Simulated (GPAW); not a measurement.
# O K ELNES/XANES of AlHO2 (delta-AlOOH, Pmn2_1) from DFT, part 3 of 4

What does one-electron theory with a core hole give for the O K edge of AlHO2 (delta-AlOOH, Pmn2_1)?

GPAW 26.7.0; X-ray absorption from dipole matrix elements to empty bands, plane-wave PAW LDA.

So far. Step 4 (Spectrum without a core hole, O atom 5): Main maxima below 24 eV (height): 8.5 eV (3.16) and 22.8 eV (0.86). 

## Step 6: Spectrum with FCH, O atom 3

The holes are 6.3 Å apart. In GPAW the data set carries the hole's charge, so charge=0 means a charged cell and charge=-1 a neutral one. The excited electron is left out and a uniform background balances the charge. After the field has converged, empty bands are computed with the density fixed and the dipole matrix elements are summed.

xas.py

```python
import numpy as np
from ase import Atoms
from ase.parallel import parprint, paropen
from gpaw import GPAW, PW, FermiDirac, Mixer, MixerDif, setup_paths
from gpaw.test import gen
setup_paths.insert(0, '.')
gen('O', name='fch1s', xcname='LDA', corehole=(1, 0, 1), write_xml=True)
from gpaw.mpi import world
world.barrier()

atoms = Atoms('Al8O16H8',
    cell=[[0, 4.22417, 4.71247],
     [0, -4.22417, 4.71247],
     [5.66406, -4.22417, 0]],
    scaled_positions=[[0.51245, 0.98755, 0.25],
     [0.01245, 0.48755, 0.25],
     [0.26245, 0.23755, 0.75],
     [0.76245, 0.73755, 0.75],
     [0.36255, 0.63745, 0],
     [0.86255, 0.13745, 0],
     [0.11255, 0.88745, 0.5],
     [0.61255, 0.38745, 0.5],
     [0.0511, 0.8019, 0.25],
     [0.5511, 0.3019, 0.25],
     [0.8011, 0.0519, 0.75],
     [0.3011, 0.5519, 0.75],
     [0.1769, 0.1761, 0],
     [0.6769, 0.6761, 0],
     [0.9269, 0.4261, 0.5],
     [0.4269, 0.9261, 0.5],
     [0.45235, 0.70365, 0.25],
     [0.95235, 0.20365, 0.25],
     [0.20235, 0.95365, 0.75],
     [0.70235, 0.45365, 0.75],
     [0.57865, 0.07735, 0],
     [0.07865, 0.57735, 0],
     [0.32865, 0.32735, 0.5],
     [0.82865, 0.82735, 0.5],
     [0.7166, 0.2668, 0.25],
     [0.2166, 0.7668, 0.25],
     [0.4666, 0.5168, 0.75],
     [0.9666, 0.0168, 0.75],
     [0.6418, 0.8416, 0],
     [0.1418, 0.3416, 0],
     [0.3918, 0.0916, 0.5],
     [0.8918, 0.5916, 0.5]],
    pbc=True)
atoms.calc = calc = GPAW(legacy_gpaw=True, mode=PW(500), xc='LDA', setups={8: 'fch1s'},
    kpts={'size': (3, 3, 3), 'gamma': True}, occupations=FermiDirac(0.02),
    charge=0, mixer=Mixer(0.1, 5, 50), maxiter=150,
    convergence={'density': 0.0001}, txt='scf.txt')
energy = atoms.get_potential_energy() + calc.get_reference_energy()
ef = calc.get_fermi_level()
out = dict(energy=energy, fermi=ef, forces=atoms.get_forces().tolist())
parprint(f'all-electron energy {energy:.4f} eV, Fermi level {ef:.4f} eV')
ev = np.array([[calc.get_eigenvalues(k, s) for k in range(len(calc.get_ibz_k_points()))] for s in range(calc.get_number_of_spins())])
out['homo'], out['lumo'], out['counts'] = ev[ev < ef].max(), ev[ev > ef].min(), sorted(set((ev < ef).sum((0, 2)).tolist()))
out['filled'] = (ev[:, 0] < ef).sum(1).tolist()

from ase.units import Ha
from gpaw.xas import dipole_matrix_elements
nb = int(calc.get_number_of_electrons() / 2) + 137
top, nb = nb, nb + 8 + nb // 12
nscf = calc.fixed_density(kpts={'size': (3, 3, 3), 'gamma': True}, nbands=nb,
    convergence={'bands': top, 'eigenstates': 1e-5}, maxiter=60, txt='nscf.txt')
cell = atoms.cell.array
ops = [cell.T @ U.T @ np.linalg.inv(cell.T) for U in nscf.wfs.kd.symmetry.op_scc]
filled = [64]  # bands filled in the ground state, by spin
E = np.arange(-6, 34, 0.1)
fwhm = np.interp(E, [4, 25], [0.9, 3.5])
Y, X, zero, highest = 0, 0, 1e9, 1e9
for spin in range(nscf.get_number_of_spins()):
    wfs = nscf.wfs
    A = dipole_matrix_elements(wfs.setups[8])
    eps = np.zeros((wfs.kd.nibzkpts, nb))
    d = np.zeros((3, A.shape[1], wfs.kd.nibzkpts, nb), complex)
    for kpt in wfs.kpt_u:
        if kpt.s == spin and 8 in kpt.P_ani:
            eps[kpt.k] = kpt.eps_n * Ha
            d[:, :, kpt.k] = (kpt.weight * wfs.nspins / 2) ** 0.5 * np.inner(A, kpt.P_ani[8])
    world.sum(eps)
    world.sum(d)
    T = np.einsum('amkn,bmkn->abkn', d, d.conj()).real
    T = sum(np.einsum('ai,ijkn,bj->abkn', R, T, R) for R in ops) / len(ops)
    empty = np.ones_like(eps, bool) & (np.arange(nb) >= filled[spin])
    zero, highest = min(zero, eps[empty].min()), min(highest, eps[:, top - 1].min())
    lines = [(eps, T, empty)] if spin == 0 else lines + [(eps, T, empty)]
for eps, T, empty in lines:
    f = np.einsum('aakn->akn', T).reshape(3, -1)
    x = eps.ravel() - zero
    w = np.interp(x, E, fwhm) / 2.35482
    g = np.exp(-0.5 * ((E[:, None] - x) / w) ** 2) / (w * (2 * np.pi) ** 0.5)
    Y = Y + (f * empty.ravel()) @ g.T
    X = X + (f * ~empty.ravel()) @ g.T
out.update(E=E.round(2).tolist(), xas=Y.tolist(), xes=X.tolist(), zero=zero, valid=highest - zero, nk=len(eps), nb=nb)
for i in range(0, len(E), 10):
    parprint(f'{E[i]:7.2f}', *(f'{v:10.3e}' for v in Y[:, i]))
import json
with paropen('out.json', 'w') as f:
    json.dump(out, f)
```

Command:

```
OMP_NUM_THREADS=1 mpirun -n 4 gpaw python xas.py
```

Numbers of over 12 decimals in the logs are rounded to 6 here.

The log of the run:

```text
Input parameters:
  convergence: {density: 0.0001}
  kpts: {gamma: True,
         size: (3, 3, 3)}
  maxiter: 150
  mixer: {backend: pulay,
          beta: 0.1,
          method: separate,
          nmaxold: 5,
          weight: 50}
  mode: {ecut: 500.0,
         name: pw}
  occupations: {fixmagmom: False,
                name: fermi-dirac,
                width: 0.02}
  setups: {8: fch1s}

Initialize ...

[... PAW data sets ...]

Reference energy: -84620.264493  # eV

Spin-paired calculation

[... convergence settings ...]
Symmetries present (total): 1
  [... symmetry matrices ...]

27 k-points: 3 x 3 x 3 Monkhorst-Pack grid
14 k-points in the irreducible part of the Brillouin zone
       k-points in crystal coordinates                weights
   0:     0.00000000    0.00000000    0.00000000          1/27
   1:     0.00000000    0.00000000    0.33333333          2/27
   2:     0.00000000    0.33333333   -0.33333333          2/27
   3:     0.00000000    0.33333333    0.00000000          2/27
   4:     0.00000000    0.33333333    0.33333333          2/27
   5:     0.33333333   -0.33333333   -0.33333333          2/27
   6:     0.33333333   -0.33333333    0.00000000          2/27
   7:     0.33333333   -0.33333333    0.33333333          2/27
   8:     0.33333333    0.00000000   -0.33333333          2/27
   9:     0.33333333    0.00000000    0.00000000          2/27
          ...
  13:     0.33333333    0.33333333    0.33333333          2/27

Wave functions: Plane wave expansion
  Cutoff energy: 500.000 eV
  Number of coefficients (min, max): 5703, 5763
  Pulay-stress correction: 0.000000 eV/Ang^3 (de/decut=0.000000)
  Using FFTW library
  Wavefunction extrapolation:
    Improved wavefunction reuse through dual PAW basis

Occupation numbers: Fermi-Dirac:
  width: 0.0200  # eV

Eigensolver
   Davidson(niter=2)

Densities:
  Coarse grid: 35*35*40 grid
  Fine grid: 70*70*80 grid
  Total Charge: 1.000000

Density mixing:
  Method: separate
  Backend: pulay
  Linear mixing parameter: 0.1
  old densities: 5
  Width of damping distribution: 1.1
  Damping of long wavelength oscillations: 50

[... Hamiltonian set-up ...]
Number of atoms: 32
Number of atomic orbitals: 104
Number of bands in calculation: 81
Number of valence electrons: 128
Bands to converge: occupied

... initialized

Initializing position-dependent things.

Density initialized from atomic densities
Creating initial wave functions:
  81 bands from LCAO basis set

          HO Al OHO
            Al     Al
             O H    O H
          AlO OO Al  O
            H      H
          O O AlOO O
           O
            Al     Al

Atomic positions and initial magnetic moments

Positions:
   0 Al     1.416015   -3.062946    7.068705    ( 0.0000,  0.0000,  0.0000)
   1 Al     1.416015   -3.062946    2.356235    ( 0.0000,  0.0000,  0.0000)
   2 Al     4.248045   -3.062946    2.356235    ( 0.0000,  0.0000,  0.0000)
   3 Al     4.248045   -3.062946    7.068705    ( 0.0000,  0.0000,  0.0000)
   4 Al     0.000000   -1.161224    4.712470    ( 0.0000,  0.0000,  0.0000)
   5 Al     0.000000    3.062946    4.712470    ( 0.0000,  0.0000,  0.0000)
   6 Al     2.832030   -5.385394    4.712470    ( 0.0000,  0.0000,  0.0000)
[...]
29 H      0.000000   -0.843989    2.278008    ( 0.0000,  0.0000,  0.0000)
  30 H      2.832030   -0.843989    2.278008    ( 0.0000,  0.0000,  0.0000)
  31 H      2.832030   -0.843989    6.990478    ( 0.0000,  0.0000,  0.0000)

Unit cell:
           periodic     x           y           z      points  spacing
  1. axis:    yes    0.000000    4.224170    4.712470    35     0.1571
  2. axis:    yes    0.000000   -4.224170    4.712470    35     0.1571
  3. axis:    yes    5.664060   -4.224170    0.000000    40     0.1416

  Lengths:   6.328585   6.328585   7.065776
  Angles:   66.481829 113.518171  83.744912

Effective grid spacing dv^(1/3) = 0.1663

iter:   1  -267.991045
iter:   2  -260.036788   -1.36  -0.79
iter:   3  -249.929957   -0.95  -0.89
iter:   4  -249.886417   -1.80  -1.23
iter:   5  -249.684827   -1.97  -1.47
iter:   6  -249.646879   -2.85  -2.21
iter:   7  -249.622699c  -3.66  -2.29
iter:   8  -249.624914c  -3.74  -2.65
iter:   9  -249.619950c  -4.02  -2.74
iter:  10  -249.619761c  -5.61  -3.20
iter:  11  -249.619690c  -6.27  -3.41
iter:  12  -249.619720c  -5.74  -3.51
iter:  13  -249.619685c  -5.95  -3.59
iter:  14  -249.619677c  -6.31  -3.89
iter:  15  -249.619664c  -6.62  -3.98
iter:  16  -249.619664c  -7.74c -4.46c

Converged after 16 iterations.

Dipole moment: (-0.595360, -0.698884, 1.518216) |e|*Ang

Energy contributions relative to reference atoms: (reference = -84620.264493)

Kinetic:       +173.588162
Potential:     -178.767218
External:        +0.000000
XC:            -244.831539
Entropy (-ST):   -0.000000
Local:           +0.390931
SIC:             +0.000000
--------------------------
Free energy:   -249.619664
Extrapolated:  -249.619664

Showing only first 2 kpts
 Kpt  Band  Eigenvalues  Occupancy
  0    62      4.93890    2.00000
  0    63      5.21241    2.00000
  0    64     10.66211    0.00000
  0    65     13.79019    0.00000

  1    62      4.85524    2.00000
  1    63      5.02921    2.00000
  1    64     11.61999    0.00000
[...]
Fermi level: 5.97829

Gap: 5.450 eV
Transition (v -> c):
  (s=0, k=0, n=63, [0.00, 0.00, 0.00]) -> (s=0, k=0, n=64, [0.00, 0.00, 0.00])
No difference between direct/indirect transitions

Forces in eV/Ang:
  0 Al    0.00000   -0.50826    0.46148
  1 Al    0.00000    1.57563   -2.59759
  2 Al    0.05756   -0.11245   -0.26734
  3 Al   -0.05756   -0.11245   -0.26735
  4 Al   -0.35452    0.51351   -0.23590
  5 Al   -2.52956   -1.84977    1.04884
  6 Al    2.52956   -1.84977    1.04884
[...]
29 H     0.06375   -0.15110    0.09301
 30 H    -0.06375   -0.15109    0.09301
 31 H     0.23033   -0.31042   -0.00936
Scalar-relativistic atomic LDA calculation for O (Oxygen, Z=8)
Core hole in 1s state (1s occupation: 1.0)
300 radial gridpoints.
|------------------------------------------------|
|------------------------------------------------|
[... the atom generator's iteration count ...]

Energy contributions:
-------------------------
Kinetic:      +54.046737
XC:            -5.876031
Potential:   -102.458324
-------------------------
Total:        -54.287618

state      eigenvalue         ekin         rmax
-----------------------------------------------
1s^1.0 :   -21.731873    30.611423        0.127
2s^2.0 :    -1.594915     4.066245        0.801
2p^4.0 :    -1.067100     3.825706        0.682
-----------------------------------------------
(units: Bohr and Hartree)

Generating PAW setup
Kinetic energy of the core from tauc = 30.636371
Cutoffs:
rc(s)=1.300
rc(p)=1.130
rc(d)=1.170
rc(vbar)=1.300
rc(comp)=1.260
rc(nct)=1.300

Kinetic energy of the core states: 30.611423
Charge: 1.0
Core electrons: 1.0
Valence electrons: 6.0
Pseudo-core charge: 0.000198
Shape function alpha=6.299
Pseudo-electron charge 5.280306
state    eigenvalue         norm
--------------------------------
2s(2) :    -1.594915     1.065643
*s    :    -0.594915
2p(4) :    -1.067100     0.787205
*p    :    -0.067100
*d    :     0.000000
--------------------------------

Diagonalizing with gridspacing h=0.050

state   all-electron     PAW
-------------------------------
2s:      -1.594915    -1.596334
2p:      -1.067100    -1.073375
*d:                   -0.060686
*f:                   -0.013559
-------------------------------
all-electron energy -84869.8842 eV, Fermi level 5.9783 eV
[...]
31.00  6.327e-05  4.915e-05  5.584e-05
  32.00  5.929e-05  5.432e-05  5.817e-05
  33.00  4.967e-05  5.521e-05  5.614e-05
```

It took 3.7 min on 4 MPI ranks of Arm Neoverse V2, shared host; peak memory 0.6 GiB.

The O K spectrum, O atom 3, full core hole (charged cell) (energy from the lowest empty level; intensity scaled to a mean of 1 over the first 20 eV; polarised curves are means over the symmetry-equivalent atoms):

| E (eV) | isotropic | ε ∥ x | ε ∥ y | ε ∥ z |
| --- | --- | --- | --- | --- |
| -2.0 | 0.00 | 0.00 | 0.00 | 0.00 |
| -1.5 | 0.00 | 0.00 | 0.00 | 0.00 |
| -1.0 | 0.00 | 0.00 | 0.00 | 0.00 |
| -0.5 | 0.00 | 0.00 | 0.00 | 0.00 |
| 0.0 | 0.01 | 0.00 | 0.01 | 0.01 |
| 0.5 | 0.05 | 0.03 | 0.06 | 0.06 |
| 1.0 | 0.16 | 0.07 | 0.19 | 0.21 |
| 1.5 | 0.23 | 0.06 | 0.30 | 0.32 |
| 2.0 | 0.59 | 0.47 | 0.64 | 0.66 |
| 2.5 | 2.13 | 1.97 | 2.04 | 2.39 |
| 3.0 | 3.83 | 3.55 | 3.97 | 3.96 |
| 3.5 | 4.33 | 4.17 | 4.75 | 4.08 |
| 4.0 | 2.95 | 2.64 | 3.58 | 2.64 |
| 4.5 | 2.51 | 1.96 | 3.42 | 2.15 |
| 5.0 | 2.21 | 1.72 | 2.55 | 2.35 |
| 5.5 | 1.90 | 1.49 | 1.78 | 2.42 |
| 6.0 | 1.93 | 1.40 | 2.15 | 2.24 |
| 6.5 | 2.10 | 1.58 | 2.66 | 2.05 |
| 7.0 | 2.04 | 1.67 | 2.60 | 1.86 |
| 7.5 | 1.67 | 1.35 | 2.23 | 1.44 |
| 8.0 | 1.24 | 0.95 | 1.73 | 1.03 |
| 8.5 | 0.93 | 0.77 | 1.22 | 0.81 |
| 9.0 | 0.73 | 0.72 | 0.84 | 0.63 |
| 9.5 | 0.59 | 0.63 | 0.63 | 0.51 |
| 10.0 | 0.48 | 0.50 | 0.50 | 0.46 |
| 10.5 | 0.39 | 0.38 | 0.37 | 0.42 |
| 11.0 | 0.30 | 0.30 | 0.24 | 0.37 |
| 11.5 | 0.23 | 0.26 | 0.15 | 0.30 |
| 12.0 | 0.20 | 0.27 | 0.10 | 0.23 |
| 12.5 | 0.22 | 0.36 | 0.09 | 0.21 |
| 13.0 | 0.26 | 0.47 | 0.09 | 0.22 |
| 13.5 | 0.30 | 0.54 | 0.11 | 0.25 |
| 14.0 | 0.33 | 0.55 | 0.14 | 0.30 |
| 14.5 | 0.35 | 0.51 | 0.19 | 0.34 |
| 15.0 | 0.36 | 0.45 | 0.25 | 0.38 |
| 15.5 | 0.38 | 0.40 | 0.32 | 0.40 |
| 16.0 | 0.39 | 0.37 | 0.39 | 0.41 |
| 16.5 | 0.41 | 0.35 | 0.45 | 0.42 |
| 17.0 | 0.42 | 0.35 | 0.49 | 0.43 |
| 17.5 | 0.44 | 0.37 | 0.52 | 0.45 |
| 18.0 | 0.47 | 0.41 | 0.53 | 0.46 |
| 18.5 | 0.49 | 0.45 | 0.54 | 0.47 |
| 19.0 | 0.51 | 0.50 | 0.54 | 0.48 |
| 19.5 | 0.52 | 0.54 | 0.54 | 0.50 |
| 20.0 | 0.54 | 0.58 | 0.54 | 0.52 |
| 20.5 | 0.56 | 0.61 | 0.54 | 0.54 |
| 21.0 | 0.58 | 0.64 | 0.54 | 0.56 |
| 21.5 | 0.59 | 0.66 | 0.54 | 0.57 |
| 22.0 | 0.59 | 0.66 | 0.55 | 0.56 |
| 22.5 | 0.58 | 0.66 | 0.54 | 0.53 |
| 23.0 | 0.55 | 0.63 | 0.52 | 0.50 |
| 23.5 | 0.52 | 0.60 | 0.48 | 0.46 |
| 24.0 | 0.48 | 0.57 | 0.44 | 0.44 |
| 24.5 | 0.46 | 0.54 | 0.41 | 0.42 |
| 25.0 | 0.44 | 0.54 | 0.38 | 0.41 |
| 25.5 | 0.45 | 0.55 | 0.37 | 0.42 |
| 26.0 | 0.46 | 0.57 | 0.38 | 0.43 |
| 26.5 | 0.48 | 0.60 | 0.38 | 0.45 |
| 27.0 | 0.50 | 0.63 | 0.40 | 0.47 |
| 27.5 | 0.52 | 0.66 | 0.41 | 0.49 |
| 28.0 | 0.54 | 0.68 | 0.43 | 0.51 |

Main maxima below 24 eV (height): 3.4 eV (4.45), 6.7 eV (2.11) and 21.8 eV (0.59). 

The hole costs E(hole) − E(ground) = 527.99 eV, and the lowest empty level of the hole cell on the spectrum's mesh lies at 10.66 eV, which puts the zero at 538.65 eV. One term is added: -8.83 eV, since the hole is spin-paired here and a spin-polarised one costs that much less in the free atom (computed apart). The photon energy is then 529.82 eV. The functional and the charged cell's background leave an error in such absolute values: in the free atom LDA prices this hole 4.1 eV below PBE (computed apart), and PBE is itself good to a few eV.

## Step 7: Spectrum with FCH, O atom 5

The holes are 6.3 Å apart. The excited electron is left out and a uniform background balances the charge. After the field has converged, empty bands are computed with the density fixed and the dipole matrix elements are summed.

xas.py: that of step 6 with these lines changed.

```diff
@@ -47,3 +47,3 @@
     pbc=True)
-atoms.calc = calc = GPAW(legacy_gpaw=True, mode=PW(500), xc='LDA', setups={8: 'fch1s'},
+atoms.calc = calc = GPAW(legacy_gpaw=True, mode=PW(500), xc='LDA', setups={16: 'fch1s'},
     kpts={'size': (3, 3, 3), 'gamma': True}, occupations=FermiDirac(0.02),
@@ -73,3 +73,3 @@
     wfs = nscf.wfs
-    A = dipole_matrix_elements(wfs.setups[8])
+    A = dipole_matrix_elements(wfs.setups[16])
     eps = np.zeros((wfs.kd.nibzkpts, nb))
@@ -77,5 +77,5 @@
     for kpt in wfs.kpt_u:
-        if kpt.s == spin and 8 in kpt.P_ani:
+        if kpt.s == spin and 16 in kpt.P_ani:
             eps[kpt.k] = kpt.eps_n * Ha
-            d[:, :, kpt.k] = (kpt.weight * wfs.nspins / 2) ** 0.5 * np.inner(A, kpt.P_ani[8])
+            d[:, :, kpt.k] = (kpt.weight * wfs.nspins / 2) ** 0.5 * np.inner(A, kpt.P_ani[16])
     world.sum(eps)
```

The log of the run:

```text
Input parameters:
  convergence: {density: 0.0001}
  kpts: {gamma: True,
         size: (3, 3, 3)}
  maxiter: 150
  mixer: {backend: pulay,
          beta: 0.1,
          method: separate,
          nmaxold: 5,
          weight: 50}
  mode: {ecut: 500.0,
         name: pw}
  occupations: {fixmagmom: False,
                name: fermi-dirac,
                width: 0.02}
  setups: {16: fch1s}

Initialize ...

[...]
*p    :    -0.067100
*d    :     0.000000
--------------------------------

Diagonalizing with gridspacing h=0.050

state   all-electron     PAW
-------------------------------
2s:      -1.594915    -1.596334
2p:      -1.067100    -1.073375
*d:                   -0.060686
*f:                   -0.013559
-------------------------------
all-electron energy -84870.8677 eV, Fermi level 6.0896 eV
[...]
32.00  5.491e-05  5.783e-05  5.067e-05
  33.00  4.875e-05  6.039e-05  5.196e-05
[key lines of the parts left out:]
Converged after 16 iterations.
Dipole moment: (-0.592312, -0.286821, 1.658315) |e|*Ang
Free energy:   -250.603248
Fermi level: 6.08961
```

Wall time 3.7 min (4 MPI ranks); peak memory 0.6 GiB; 15 min of CPU time.

The O K spectrum, O atom 5, full core hole (charged cell) (energy from the lowest empty level; intensity scaled to a mean of 1 over the first 20 eV; polarised curves are means over the symmetry-equivalent atoms):

| E (eV) | isotropic | ε ∥ x | ε ∥ y | ε ∥ z |
| --- | --- | --- | --- | --- |
| -2.00 | 0.00 | 0.00 | 0.00 | 0.00 |
| -1.25 | 0.00 | 0.00 | 0.00 | 0.00 |
| -0.50 | 0.00 | 0.00 | 0.00 | 0.00 |
| 0.25 | 0.01 | 0.01 | 0.01 | 0.01 |
| 1.00 | 0.09 | 0.08 | 0.09 | 0.10 |
| 1.75 | 0.16 | 0.13 | 0.18 | 0.16 |
| 2.50 | 1.42 | 1.60 | 1.55 | 1.12 |
| 3.25 | 2.99 | 3.84 | 2.62 | 2.51 |
| 4.00 | 2.99 | 3.21 | 2.85 | 2.93 |
| 4.75 | 2.81 | 2.78 | 2.87 | 2.77 |
| 5.50 | 2.41 | 1.96 | 2.23 | 3.02 |
| 6.25 | 2.18 | 1.58 | 2.37 | 2.60 |
| 7.00 | 2.00 | 1.60 | 2.33 | 2.06 |
| 7.75 | 1.63 | 1.25 | 2.19 | 1.44 |
| 8.50 | 1.15 | 1.00 | 1.35 | 1.09 |
| 9.25 | 0.77 | 0.81 | 0.73 | 0.78 |
| 10.00 | 0.55 | 0.60 | 0.51 | 0.54 |
| 10.75 | 0.37 | 0.39 | 0.33 | 0.39 |
| 11.50 | 0.24 | 0.28 | 0.17 | 0.27 |
| 12.25 | 0.21 | 0.34 | 0.10 | 0.19 |
| 13.00 | 0.27 | 0.51 | 0.09 | 0.20 |
| 13.75 | 0.33 | 0.60 | 0.11 | 0.28 |
| 14.50 | 0.37 | 0.55 | 0.16 | 0.40 |
| 15.25 | 0.41 | 0.47 | 0.24 | 0.50 |
| 16.00 | 0.44 | 0.43 | 0.34 | 0.55 |
| 16.75 | 0.48 | 0.44 | 0.43 | 0.57 |
| 17.50 | 0.53 | 0.50 | 0.51 | 0.58 |
| 18.25 | 0.58 | 0.58 | 0.58 | 0.57 |
| 19.00 | 0.63 | 0.67 | 0.63 | 0.59 |
| 19.75 | 0.69 | 0.77 | 0.66 | 0.64 |
| 20.50 | 0.76 | 0.87 | 0.69 | 0.71 |
| 21.25 | 0.80 | 0.95 | 0.71 | 0.76 |
| 22.00 | 0.80 | 0.95 | 0.70 | 0.75 |
| 22.75 | 0.74 | 0.87 | 0.66 | 0.69 |
| 23.50 | 0.64 | 0.73 | 0.58 | 0.62 |
| 24.25 | 0.55 | 0.60 | 0.51 | 0.54 |
| 25.00 | 0.49 | 0.53 | 0.45 | 0.49 |
| 25.75 | 0.46 | 0.51 | 0.42 | 0.46 |
| 26.50 | 0.46 | 0.53 | 0.40 | 0.45 |
| 27.25 | 0.47 | 0.56 | 0.41 | 0.45 |
| 28.00 | 0.49 | 0.58 | 0.43 | 0.47 |

Main maxima below 24 eV (height): 3.6 eV (3.33) and 21.6 eV (0.81). 

The hole costs E(hole) − E(ground) = 527.01 eV, and the lowest empty level of the hole cell on the spectrum's mesh lies at 10.76 eV, which puts the zero at 537.77 eV. With the free-atom term of -8.83 eV for this edge, the photon energy is 528.94 eV.

(Part 3 of 4 ends here.)

[Banner, clock and machine lines of the logs are left out without a mark of their own.]

[Logs are printed without paths, hosts, clocks, repeated set-up lines and the standing remarks that a program may print on its own settings, such as how far it seeks lower states.]

[Hosts, paths, dates, database ids (printed as entryN), source tags and the programs' standing remarks are cut or masked in the printed files.]

[Lists of maxima count a maximum above −3 eV only where it reaches 4 % of the highest in the window and stands out from its surroundings by 2 % of it (1.5 % where it reaches 55 %); shoulders and weaker maxima are passed over, and of the rest the first, up to two pre-edge ones and the few strongest are named.]
